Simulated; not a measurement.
## SrHg (Pm-3m): heat capacity C_V against temperature, fitted and tested on a withheld row

System: SrHg (Pm-3m), 1 Sr and 1 Hg in the cell. Cell as run: a = 3.918, b = 3.918, c = 3.918 Å, angles 90.0, 90.0, 90.0°, 2 atoms. From the study “SrHg (Pm-3m): from the cell to its phonons”.

Method: DFT PBEsol, scalar-relativistic, plane waves, PAW; PAW set soft_1. Settings shared by all rows: cutoff 420 eV, 12×12×12 k-mesh, 4×4×4 q-mesh, Methfessel-Paxton occupations, smearing width 0.2 eV, PAW set soft 1. Spin-orbit coupling is left out, which can matter for the heavy elements here. These are harmonic frequencies at zero temperature: anharmonic shifts, linewidths and thermal expansion are left out.

Harmonic thermodynamic functions per atom, from the density of states. Interpolated from a 4×4×4 q mesh.

The table, with one value held back:

| temperature (K) | heat capacity C_V (J/mol-atom/K) |
| --- | --- |
| 0 | 0.00 |
| 50 | 17.61 |
| 100 | 22.60 |
| 200 | ? |
| 300 | 24.66 |
| 400 | 24.78 |
| 500 | 24.84 |
| 600 | 24.87 |
| 700 | 24.89 |
| 800 | 24.90 |
| 900 | 24.91 |
| 1000 | 24.92 |

Fit the rows given and predict the heat capacity C_V at temperature = 200 K.

**Law.** At high temperature the harmonic heat capacity approaches 3R as C_V = 3R (1 − Θ²/20T² + b/T⁴), a parabola in 1/T², with Θ the second-moment Debye temperature. Only rows above 0.85 × 3R are used. In symbols, C_V = c0 + c1 w + c2 w², w = 10⁴/T², with heat capacity C_V in J/mol-atom/K.

**Fit.** Least squares on 9 rows gives c0 = 24.9423, c1 = -2.5779 and c2 = 0.23568.

| temperature (K) | w | computed | fit | computed − fit |
| --- | --- | --- | --- | --- |
| 100 | 1 | 22.60 | 22.600 | 0.000 |
| 300 | 0.11111 | 24.66 | 24.659 | 0.001 |
| 400 | 0.0625 | 24.78 | 24.782 | -0.002 |
| 500 | 0.04 | 24.84 | 24.840 | 0.000 |
| 600 | 0.027778 | 24.87 | 24.871 | -0.001 |
| 700 | 0.020408 | 24.89 | 24.890 | 0.000 |
| 800 | 0.015625 | 24.90 | 24.902 | -0.002 |
| 900 | 0.012346 | 24.91 | 24.911 | -0.001 |
| 1000 | 0.01 | 24.92 | 24.917 | 0.003 |

The intercept, 24.94, stands against 3R = 24.94 J/(mol K). From the linear term, Θ = √(−20 × 10⁴ c1 / c0) = 144 K.

**Prediction.** At temperature = 200 K, w = 0.25, so the law predicts 24.313 J/mol-atom/K. The computed value is 24.31 J/mol-atom/K, within one unit of its last digit of the prediction. The row lies between fitted rows, so this is an interpolation. The miss is of the size of the rounding of the printed values.

Measured cost: 8.8 min on 4 threads of Arm Neoverse V1, shared host (DFPT phonons, PBEsol, SrHg, 2 atoms, k-mesh 12×12×12, cutoff 420 eV, q-mesh 4×4×4).

[Hosts, paths, dates, database ids (printed as entryN), source tags and the programs' standing remarks are cut or masked in the printed files.]
